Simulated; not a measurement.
# G0W0 on several functionals: Sr2Nb2O7 (Cmc2_1)

One-shot GW is not self-consistent; how far does the start matter for Sr2Nb2O7 (Cmc2_1)?

Method: G0W0 on several functionals, plane waves, PAW.

In doubt: masses and optical values from hybrid runs of this build are listed as unsure (steps 3, 4), which bears on the screening that GW takes from such a start.

### 1. Starting point

Symmetry: Cmc2_1, No. 36, orthorhombic system. Conventional cell: a = 3.933 Å, b = 26.726 Å, c = 5.683 Å, α = 90.00°, β = 90.00°, γ = 90.00°. Nearest to Sr lie 12 O at 2.54 to 2.98 Å. Nearest to Sr lie 7 O at 2.44 to 3.03 Å. Nearest to Nb lie 6 O at 1.83 to 2.23 Å. Nearest to Nb lie 6 O at 1.84 to 2.19 Å. Nearest to O lie 2 Nb at 1.95 to 2.07 Å and 2 Sr at 2.54 Å. Nearest to O lie 1 Nb at 1.83 Å and 3 Sr at 2.51 to 2.65 Å. Farther neighbours and most contacts between anions are not listed.

Geometry: measured cell, ions relaxed with LDA. The runs that relaxed it are not among those shown. The default PAW set here is soft_2. Its files were made with PBE.

### 2. G0W0 on LDA

Now the one-shot GW correction: screening in the RPA, then the self-energy of the levels asked for.

This step: G0W0 on LDA, plane waves, PAW.

input.yaml

```yaml
crystal:
  lattice:
    - [1.9665, -13.363, 0.0]
    - [1.9665, 13.363, 0.0]
    - [0.0, 0.0, 5.683]
  atoms:
    - { symbol: Sr, position: [0.5521877735, 0.4478122265, 0.5350979701] }
    - { symbol: Sr, position: [0.4478122265, 0.5521877735, 0.0350979701] }
    - { symbol: Sr, position: [0.2884570159, 0.7115429841, 0.4875494494] }
    - { symbol: Sr, position: [0.7115429841, 0.2884570159, 0.9875494494] }
    - { symbol: Nb, position: [0.1606484813, 0.8393515187, 0.5150898079] }
    - { symbol: Nb, position: [0.8393515187, 0.1606484813, 0.0150898079] }
    - { symbol: Nb, position: [0.9434264842, 0.0565735158, 0.5349215033] }
    - { symbol: Nb, position: [0.0565735158, 0.9434264842, 0.0349215033] }
    - { symbol: O, position: [0.0935471133, 0.9064528867, 0.3315407553] }
    - { symbol: O, position: [0.9064528867, 0.0935471133, 0.8315407553] }
    - { symbol: O, position: [0.2020724294, 0.7979275706, 0.2582045411] }
    - { symbol: O, position: [0.7979275706, 0.2020724294, 0.7582045411] }
    - { symbol: O, position: [0.5473132226, 0.4526867774, 0.0581390819] }
    - { symbol: O, position: [0.4526867774, 0.5473132226, 0.5581390819] }
    - { symbol: O, position: [0.9940311537, 0.0059688463, 0.2826369759] }
    - { symbol: O, position: [0.0059688463, 0.9940311537, 0.7826369759] }
    - { symbol: O, position: [0.8925161746, 0.1074838254, 0.3171551388] }
    - { symbol: O, position: [0.1074838254, 0.8925161746, 0.8171551388] }
    - { symbol: O, position: [0.3501854685, 0.6498145315, 0.0412420124] }
    - { symbol: O, position: [0.6498145315, 0.3501854685, 0.5412420124] }
    - { symbol: O, position: [0.7875113644, 0.2124886356, 0.234822764] }
    - { symbol: O, position: [0.2124886356, 0.7875113644, 0.734822764] }
kpoints:
  mp_grid: { grid: [4, 4, 2] }
hamiltonian:
  xc: lda
scf:
  occupations: { method: fixed }
gw:
  n_empty_bands: 414
  ecut_chi: 72
  qp_bands: [v4, c4]
  qp_kpoints: band_edges
  screening: { model: contour_deformation }
```

Started as:

```sh
$ dft run input.yaml --threads 24 --pin off --max-ram 82944MiB --backend cuda --events-out ev --progress --plain --runs-dir out --devices 1 --max-vram 78GiB
```

Numbers of over 12 decimals in the logs are rounded to 6 here.

What it wrote:

```text
GPUs: using 1 of 1 available (devices: 1).
Engine: dft, aarch64-unknown-linux-gnu
Pseudopotentials: kind: paw
Pseudopotential: Sr, paw, valence charge 10, recommended cutoff 420 eV (normal), Sr.paw
Pseudopotential: Nb, paw, valence charge 13, recommended cutoff 420 eV (normal), Nb.paw
Pseudopotential: O, paw, valence charge 6, recommended cutoff 420 eV (normal), O.paw
Functional definition: SPW92
  exchange = slater_x
  correlation = pw_c
[...]
Crystal: 22 atoms, lattice volume = 298.680 Å³
Basis set: ecut = 420 eV, 5889 PW (Γ)
Bands: 110, of which v1, the nominal top of the filled ones, is band 88 counted from 1 (87 counted from 0)
Symmetry: 4 space group operations
Space group: Cmc21 (ITA 36), of the structure as read, at distance tolerance 6.7e-5 Å
k-points: 14 of 32
Non-local potential: Sr, projectors of the file, l = 0: 3, l = 1: 2, l = 2: 2
Non-local potential: Nb, projectors of the file, l = 0: 3, l = 1: 2, l = 2: 2, l = 3: 1
Non-local potential: O, projectors of the file, l = 0: 2, l = 1: 2, l = 2: 1
PAW form: soft (Blöchl's): semilocal exchange-correlation on the pseudo side does not see the compensation charge
PAW frozen core: Sr, regenerated for the run's functional, and the local potential with it (the file was generated under x = pbe(κ = 0.804, μ = 0.219515), c = pbe(β = 0.066725))
PAW frozen core: Nb, regenerated for the run's functional, and the local potential with it (the file was generated under x = pbe(κ = 0.804, μ = 0.219515), c = pbe(β = 0.066725))
PAW frozen core: O, regenerated for the run's functional, and the local potential with it (the file was generated under x = pbe(κ = 0.804, μ = 0.219515), c = pbe(β = 0.066725))
PAW one-centre angular grid: Sr, 110 points (default); XC on 64 Gauss nodes
PAW one-centre angular grid: Nb, 590 points (default); XC on 64 Gauss nodes
PAW one-centre angular grid: O, 110 points (default); XC on 64 Gauss nodes
Initial density: superposition of atomic densities (neutral atoms: chi_scale 0, normalization atom), corrected by the library's trained network
Initial wavefunctions: pseudopotential atomic-orbital guess
[...]
Functional: x = slater, c = lda
SCF iter   1: F=—  HF=-39353.000056 eV  |F-HF|=—  |Δ(HF+E_count)|=         —  Δρ=1.81e-2  dr2=1.01e0  ethr=1.77e-3  ⟨swp⟩=5.0  Hψ=6099  notcnv=0  defer=276
preconditioner: auto → Resta (q_TF=auto, 2.498 Å⁻¹)  ε∞=4.9  [insulator: Δε(μ)=2.431 eV  Ē_g=12.688 eV  n_scr=78 (ndim 8)  ℏωp=25.1 eV  f_vac=0.063  ε∞_Penn≈4.9]
SCF iter   2: F=—  HF=-39352.818269 eV  |F-HF|=—  |Δ(HF+E_count)|=   1.82e-1  Δρ=7.47e-3  dr2=1.34e-1  ethr=5.74e-4  ⟨swp⟩=2.1  Hψ=2437  notcnv=0  defer=274
SCF iter   3: F=—  HF=-39352.790860 eV  |F-HF|=—  |Δ(HF+E_count)|=   2.74e-2  Δρ=2.59e-3  dr2=1.88e-2  ethr=7.60e-5  ⟨swp⟩=2.0  Hψ=2201  notcnv=0  defer=280
SCF iter   4: F=—  HF=-39352.786490 eV  |F-HF|=—  |Δ(HF+E_count)|=   4.37e-3  Δρ=1.37e-3  dr2=5.20e-3  ethr=1.07e-5  ⟨swp⟩=2.8  Hψ=1965  notcnv=0  defer=280
SCF iter   5: F=—  HF=-39352.785456 eV  |F-HF|=—  |Δ(HF+E_count)|=   1.03e-3  Δρ=2.85e-4  dr2=2.65e-4  ethr=2.95e-6  ⟨swp⟩=2.0  Hψ=2200  notcnv=0  defer=280
SCF iter   6: F=—  HF=-39352.785454 eV  |F-HF|=—  |Δ(HF+E_count)|=   2.19e-6  Δρ=1.23e-4  dr2=6.75e-5  ethr=1.50e-7  ⟨swp⟩=2.1  Hψ=2417  notcnv=0  defer=271
[...]
SCF iter   9: F=—  HF=-39352.785446 eV  |F-HF|=—  |Δ(HF+E_count)|=   7.60e-8  Δρ=1.08e-5  dr2=4.02e-7  ethr=1.76e-9  ⟨swp⟩=2.0  Hψ=2021  notcnv=0  defer=239
SCF iter  10: F=—  HF=-39352.785446 eV  |F-HF|=—  |Δ(HF+E_count)|=   2.28e-8  Δρ=6.70e-6  dr2=1.41e-7  ethr=5.68e-11  ⟨swp⟩=15.4  Hψ=7922  notcnv=0
SCF iter  11: F=-39352.785446 eV  HF=-39352.785446 eV  |F-HF|=5.81e-9  |Δ(HF+E_count)|=   2.24e-9  Δρ=2.25e-6  dr2=1.81e-8  ethr=5.68e-11  ⟨swp⟩=2.0  Hψ=2828  notcnv=0
SCF 1 converged in 11 iterations: F = -39352.785446 eV  dr2 = 1.81e-8
  greatest PAW one-centre occupation: 0.998 electrons in one spin orbital (limit 2), on the Nb atom at site 7 (counted from 0), in its partial waves of l = 0
[...]
NSCF: frozen V_eff on 14 k-points
[...]
SCF converged after 11 iterations
[...]
6    92     12.6719   -14.0741    -5.0000   -20.7575  0.7666    14.4111    14.3553  root
     7    85      7.8714   -25.6446     4.7375   -20.7719  0.7418     7.7358     7.7361  root
     7    86      7.8714   -25.6446     4.7375   -20.7719  0.7418     7.7358     7.7361  root
     7    87      8.0333   -25.7319     4.7636   -20.8714  0.7422     7.9363     7.9365  root
     7    88      8.0333   -25.7319     4.7636   -20.8714  0.7422     7.9363     7.9365  root
     7    89     12.4450   -14.5022    -4.6379   -20.8310  0.7730    14.1846    14.1359  root
     7    90     12.4450   -14.5022    -4.6379   -20.8310  0.7730    14.1846    14.1359  root
     7    91     12.7458   -14.8157    -4.9276   -21.4243  0.7596    14.4864    14.4268  root
     7    92     12.7458   -14.8157    -4.9276   -21.4243  0.7596    14.4864    14.4268  root
     8    85      7.6448   -25.7113     4.7435   -20.8118  0.7436     7.4884     7.4888  root
     8    86      7.6609   -25.5767     4.7298   -20.6880  0.7422     7.5015     7.5019  root
     8    87      7.7361   -25.5491     4.7668   -20.5700  0.7417     7.5230     7.5238  root
     8    88      8.0713   -25.7177     4.8301   -20.7506  0.7417     7.9339     7.9342  root
     8    89     11.5699   -13.6801    -4.3835   -19.6452  0.7840    13.1861    13.1514  root
     8    90     11.6242   -13.8692    -4.5566   -20.0113  0.7800    13.2470    13.2097  root
     8    91     11.8327   -14.1392    -4.4935   -20.2327  0.7762    13.4734    13.4328  root
     8    92     11.9438   -13.5328    -4.7539   -19.9232  0.7814    13.6219    13.5802  root
     9    85      7.5468   -25.4117     4.7297   -20.5160  0.7415     7.3803     7.3808  root
     9    86      7.5468   -25.4117     4.7297   -20.5160  0.7415     7.3803     7.3808  root
     9    87      7.7379   -25.4931     4.7693   -20.5737  0.7408     7.5874     7.5878  root
     9    88      7.7379   -25.4931     4.7693   -20.5737  0.7408     7.5874     7.5878  root
     9    89     11.7403   -14.0109    -4.6060   -20.2269  0.7791    13.3897    13.3502  root
     9    90     11.7403   -14.0109    -4.6060   -20.2269  0.7791    13.3897    13.3502  root
     9    91     12.0335   -13.8549    -4.7773   -20.2626  0.7756    13.7087    13.6638  root
[...]
13    85      7.4206   -25.7347     4.7580   -20.8216  0.7448     7.2652     7.2656  root
    13    86      7.4206   -25.7347     4.7580   -20.8216  0.7448     7.2652     7.2656  root
    13    87      7.6041   -25.4057     4.7635   -20.4805  0.7417     7.4420     7.4424  root
    13    88      7.6041   -25.4057     4.7635   -20.4805  0.7417     7.4420     7.4424  root
    13    89     11.0974   -13.9813    -4.2814   -19.8136  0.7836    12.6803    12.6483  root
    13    90     11.0974   -13.9813    -4.2814   -19.8136  0.7836    12.6803    12.6483  root
    13    91     11.7062   -13.9543    -4.4309   -19.9979  0.7804    13.3574    13.3189  root
    13    92     11.7062   -13.9543    -4.4309   -19.9979  0.7804    13.3574    13.3189  root
```

The job ended after 28 s (1 × NVIDIA GB200 (shared by 2 runs) with 24 threads of Arm Neoverse V2, shared host; peak memory 2.6 GiB).

Numbers from this step:

* bands summed: 502
* RPA ε∞ on this mesh (eigenvalues): 4.438, 4.908, 4.939
* plane waves in the screening matrix: 407
* q-points in the mesh: 32
* G0W0 gap on the mesh: 4.273 eV
* k of the valence top: 0, -0.5, 0
* k of the conduction bottom: 0, 0, 0
* starting gap on the mesh: 2.652 eV
* Z at the valence top: 0.7428
* Z at the conduction bottom: 0.7904
* least direct G0W0 gap on the computed points: 4.418 eV

The gap on the mesh goes from 2.65 eV to 4.27 eV, a correction of +1.62 eV. Between the two edge states, bare exchange in place of the xc potential would open the gap by 10.68 eV, and correlation takes back 9.05 eV.

### 3. G0W0 on HSE06

One-shot GW remembers its start. Another functional's orbitals and levels show by how much.

This step: G0W0 on HSE06, plane waves, PAW.

input.yaml: that of step 2 with these lines changed.

```diff
@@ -31,3 +31,3 @@
 hamiltonian:
-  xc: lda
+  xc: hse06
 scf:
```

What it wrote:

```text
GPUs: using 1 of 1 available (devices: 1).
[...]
davidson cushion auto → on  (no smearing: the cushion is to keep the highest requested band from converging to the state above it; pin scf.eigensolver.cushion to override)
[...]
Crystal: 22 atoms, lattice volume = 298.680 Å³
Basis set: ecut = 420 eV, 5889 PW (Γ)
Bands: 110, of which v1, the nominal top of the filled ones, is band 88 counted from 1 (87 counted from 0)
[... 1 set-up line as in the run before ...]
[...]
k-points: 14 of 32
[...]
SCF iter   1: F=—  HF=-40359.835912 eV  |F-HF|=—  |Δ(HF+E_count)|=         —  Δρ=2.86e-3  dr2=8.10e-2  ethr=1.77e-3  ⟨swp⟩=9.7  Hψ=7930  notcnv=0
[...]
SCF iter   2: F=—  HF=-40359.861077 eV  |F-HF|=—  |Δ(HF+E_count)|=   2.52e-2  Δρ=4.80e-3  dr2=1.95e-1  ethr=4.60e-5  ⟨swp⟩=5.1  Hψ=4707  notcnv=0
[...]
SCF iter   4: F=-40359.827786 eV  HF=-40359.827777 eV  |F-HF|=8.44e-6  |Δ(HF+E_count)|=   6.12e-4  Δρ=5.51e-4  dr2=5.77e-4  ethr=3.60e-6  ⟨swp⟩=3.0  Hψ=3757  notcnv=0
SCF 1 stopped early in 4 iterations: F = -40359.827786 eV  dr2 = 5.77e-4
[...]
Exchange kernel: α = 0.2500, screened, ω = 0.2079 Å⁻¹, Wigner–Seitz truncation, v(0) = 1012.0678 eV·Å³, q-mesh 4×4×2, nearest image of the exchange supercell L = 11.37 Å, pair-density grid 48×72×40, without the augmentation charges, whose exchange is taken in its separable form by FFT convolution over the k-point mesh (the finest that the files' search goes to), smooth part of the exact exchange by density-matrix convolution in up to 8.23 GiB of GPU memory as planned if the GPU has room (build and FFT work areas not counted)
Frozen-core exchange: fock
[...]
hybrid outer 1: dexx = +9.582e-2 eV, tail = 1.89e-4 eV
[...]
SCF 3 converged in 5 iterations: F = -40376.080895 eV  dr2 = 1.73e-8
hybrid outer 2: dexx = +3.507e-6 eV, tail = 7.62e-8 eV, Δε = 3.19e-3 eV (about 7.13e-5 eV left of the loop's levels)
[...]
6    92     13.6036   -13.7048    -4.5993   -19.4225  0.8030    14.7360    14.7220  root
     7    85      7.1868   -25.7822     4.3879   -21.7777  0.7810     7.5687     7.5703  root
     7    86      7.1868   -25.7822     4.3879   -21.7777  0.7810     7.5687     7.5703  root
     7    87      7.3202   -25.8891     4.4310   -21.8813  0.7813     7.7417     7.7435  root
     7    88      7.3202   -25.8891     4.4310   -21.8813  0.7813     7.7417     7.7435  root
     7    89     13.2875   -14.0976    -4.3197   -19.5825  0.8080    14.4663    14.4528  root
     7    90     13.2875   -14.0976    -4.3197   -19.5825  0.8080    14.4663    14.4528  root
     7    91     13.6231   -14.3997    -4.5438   -20.0929  0.7976    14.7878    14.7724  root
[...]
13    89     11.8431   -13.3675    -4.1342   -18.5436  0.8168    12.8942    12.8851  root
    13    90     11.8431   -13.3675    -4.1342   -18.5436  0.8168    12.8942    12.8851  root
    13    91     12.5388   -13.4153    -4.1973   -18.7044  0.8144    13.6413    13.6306  root
    13    92     12.5388   -13.4153    -4.1973   -18.7044  0.8144    13.6413    13.6306  root
```

Wall time 82 s (1 × NVIDIA GB200 (shared by 2 runs) with 24 threads); peak memory 4.1 GiB; 5 min of CPU time.

Numbers from this step:

```yaml
bands_summed: 502
rpa_eps_infinity_on_this_mesh_eigenvalues: 3.519, 3.780, 3.803
plane_waves_in_the_screening_matrix: 407
q_points_in_the_mesh: 32
g0w0_gap_on_the_mesh: 4.693 eV
k_of_the_valence_top: 0, -0.5, 0
k_of_the_conduction_bottom: 0, 0, 0
starting_gap_on_the_mesh: 4.113 eV
z_at_the_valence_top: 0.7817
z_at_the_conduction_bottom: 0.8220
least_direct_g0w0_gap_on_the_computed_points: 4.848 eV
```

Against the run with 4×4×2 mesh, 414 empty bands, screening to 72 eV on LDA, the gap moves by +0.42 eV, while the start moved by +1.46 eV.

### 4. G0W0 on PBE0

This step: G0W0 on PBE0, plane waves, PAW.

input.yaml: that of step 3 with these lines changed.

```diff
@@ -31,3 +31,3 @@
 hamiltonian:
-  xc: hse06
+  xc: pbe0
 scf:
```

What it wrote:

```text
GPUs: using 1 of 1 available (devices: 1).
[...]
Crystal: 22 atoms, lattice volume = 298.680 Å³
Basis set: ecut = 420 eV, 5889 PW (Γ)
Bands: 110, of which v1, the nominal top of the filled ones, is band 88 counted from 1 (87 counted from 0)
[... 1 set-up line as in the run before ...]
[...]
k-points: 14 of 32
[...]
7    89     13.6677   -14.0749    -4.1850   -19.1659  0.8196    14.5803    14.5736  root
     7    90     13.6677   -14.0749    -4.1850   -19.1659  0.8196    14.5803    14.5736  root
     7    91     14.0112   -14.3795    -4.3940   -19.6688  0.8103    14.9141    14.9065  root
[...]
13    89     12.2083   -13.3290    -4.0250   -18.1339  0.8276    12.9924    12.9881  root
    13    90     12.2083   -13.3290    -4.0250   -18.1339  0.8276    12.9924    12.9881  root
    13    91     12.9124   -13.3844    -4.0757   -18.2906  0.8254    13.7480    13.7428  root
    13    92     12.9124   -13.3844    -4.0757   -18.2906  0.8254    13.7480    13.7428  root
```

Wall time 84 s (1 × NVIDIA GB200 (shared by 2 runs) with 24 threads); peak memory 4.2 GiB; 5.1 min of CPU time.

Numbers from this step:

* bands summed: 502
* RPA ε∞ on this mesh (eigenvalues): 3.344, 3.561, 3.583
* plane waves in the screening matrix: 407
* G0W0 gap on the mesh: 4.919 eV
* k of the valence top: 0, -0.5, 0
* k of the conduction bottom: 0, 0, 0
* starting gap on the mesh: 4.871 eV
* least direct G0W0 gap on the computed points: 5.078 eV

Against the run with 4×4×2 mesh, 414 empty bands, screening to 72 eV on HSE06, the gap moves by +0.23 eV, while the start moved by +0.76 eV.

### 5. The starts together

All on the 4×4×2 mesh with 414 empty bands and screening to 72 eV. Times are wall times on 1 × NVIDIA GB200 (shared by 2 runs) with 24 threads of Arm Neoverse V2, shared host, good to a factor of about two.

```tsv
start	starting gap (eV)	shift (eV)	G0W0 gap (eV)	RPA ε∞ (harmonic mean)	Z (valence, conduction)	time
LDA	2.65	+1.62	4.27	4.75	0.74, 0.79	28 s
HSE06	4.11	+0.58	4.69	3.70	0.78, 0.82	82 s
PBE0	4.87	+0.05	4.92	3.49	0.79, 0.83	84 s
```

How the two edges are built up, in eV (the quasiparticle level is the starting level plus Σx plus Σc less Vxc):

```tsv
run	edge	start	Σx	Σc	Vxc	Z	QP
LDA	valence top	8.14	-25.92	4.78	-21.05	0.74	8.05
LDA	conduction bottom	10.79	-13.35	-4.27	-19.15	0.79	12.32
HSE06	valence top	7.43	-26.03	4.43	-22.03	0.78	7.86
HSE06	conduction bottom	11.54	-12.85	-4.09	-17.96	0.82	12.55
PBE0	valence top	7.03	-26.04	4.30	-22.43	0.79	7.73
PBE0	conduction bottom	11.90	-12.82	-3.99	-17.56	0.83	12.65
```

For a hybrid start, Vxc holds its share of exact exchange.

### 6. Results

* G0W0@LDA: 4.27 eV (start 2.65 eV)
* G0W0@HSE06: 4.69 eV (start 4.11 eV)
* G0W0@PBE0: 4.92 eV (start 4.87 eV)
* known limits: not at the basis limit; no spin-orbit coupling; coarse k mesh

What this shows: The starting gaps span 2.22 eV and the G0W0 gaps 0.65 eV. Between LDA and PBE0, 0.65 eV of the 2.22 eV survives, 29 %. PBE0 screens less than LDA (ε∞ 3.49 against 4.75). Of the 0.65 eV by which its G0W0 gap is higher, the correlation part gives +0.77 eV, and exchange with the one-particle terms, which follow the orbitals, −0.12 eV. The smallest correction, +0.05 eV, is on PBE0, the start nearest to reproducing itself. Bands and cutoff are finite, so the gap is not at the basis limit. The miss can reach some tenths of an eV and take either sign; the mesh is an error of its own. The 4×4×2 mesh is coarse for this cell (its supercell is 11 Å along the shortest edge). The RPA ε∞ on it, from the LDA start, is 4.44, 4.91 and 4.94; such meshes misread the long-range screening, most where the gap is narrow. The program warns that the mesh is coarse for exact exchange, which bears on the hybrid start's gap. The many-body steps are scalar-relativistic: spin-orbit coupling is not in them.

[Paths, hosts, dates, memory and timing lines, banners, echoed tables and standing remarks are left out of the program output.]

[Logs are printed without paths, hosts, clocks, repeated set-up lines and the standing remarks that a program may print on its own settings, such as how far it seeks lower states.]

[Runs of the session that timed out or met a known fault of the program may be left out.]

[Cells called generated may have been cut or substituted from an entry of the Crystallography Open Database or the Materials Project.]

[Hosts, paths, dates, database ids (printed as entryN), source tags and the programs' standing remarks are cut or masked in the printed files.]
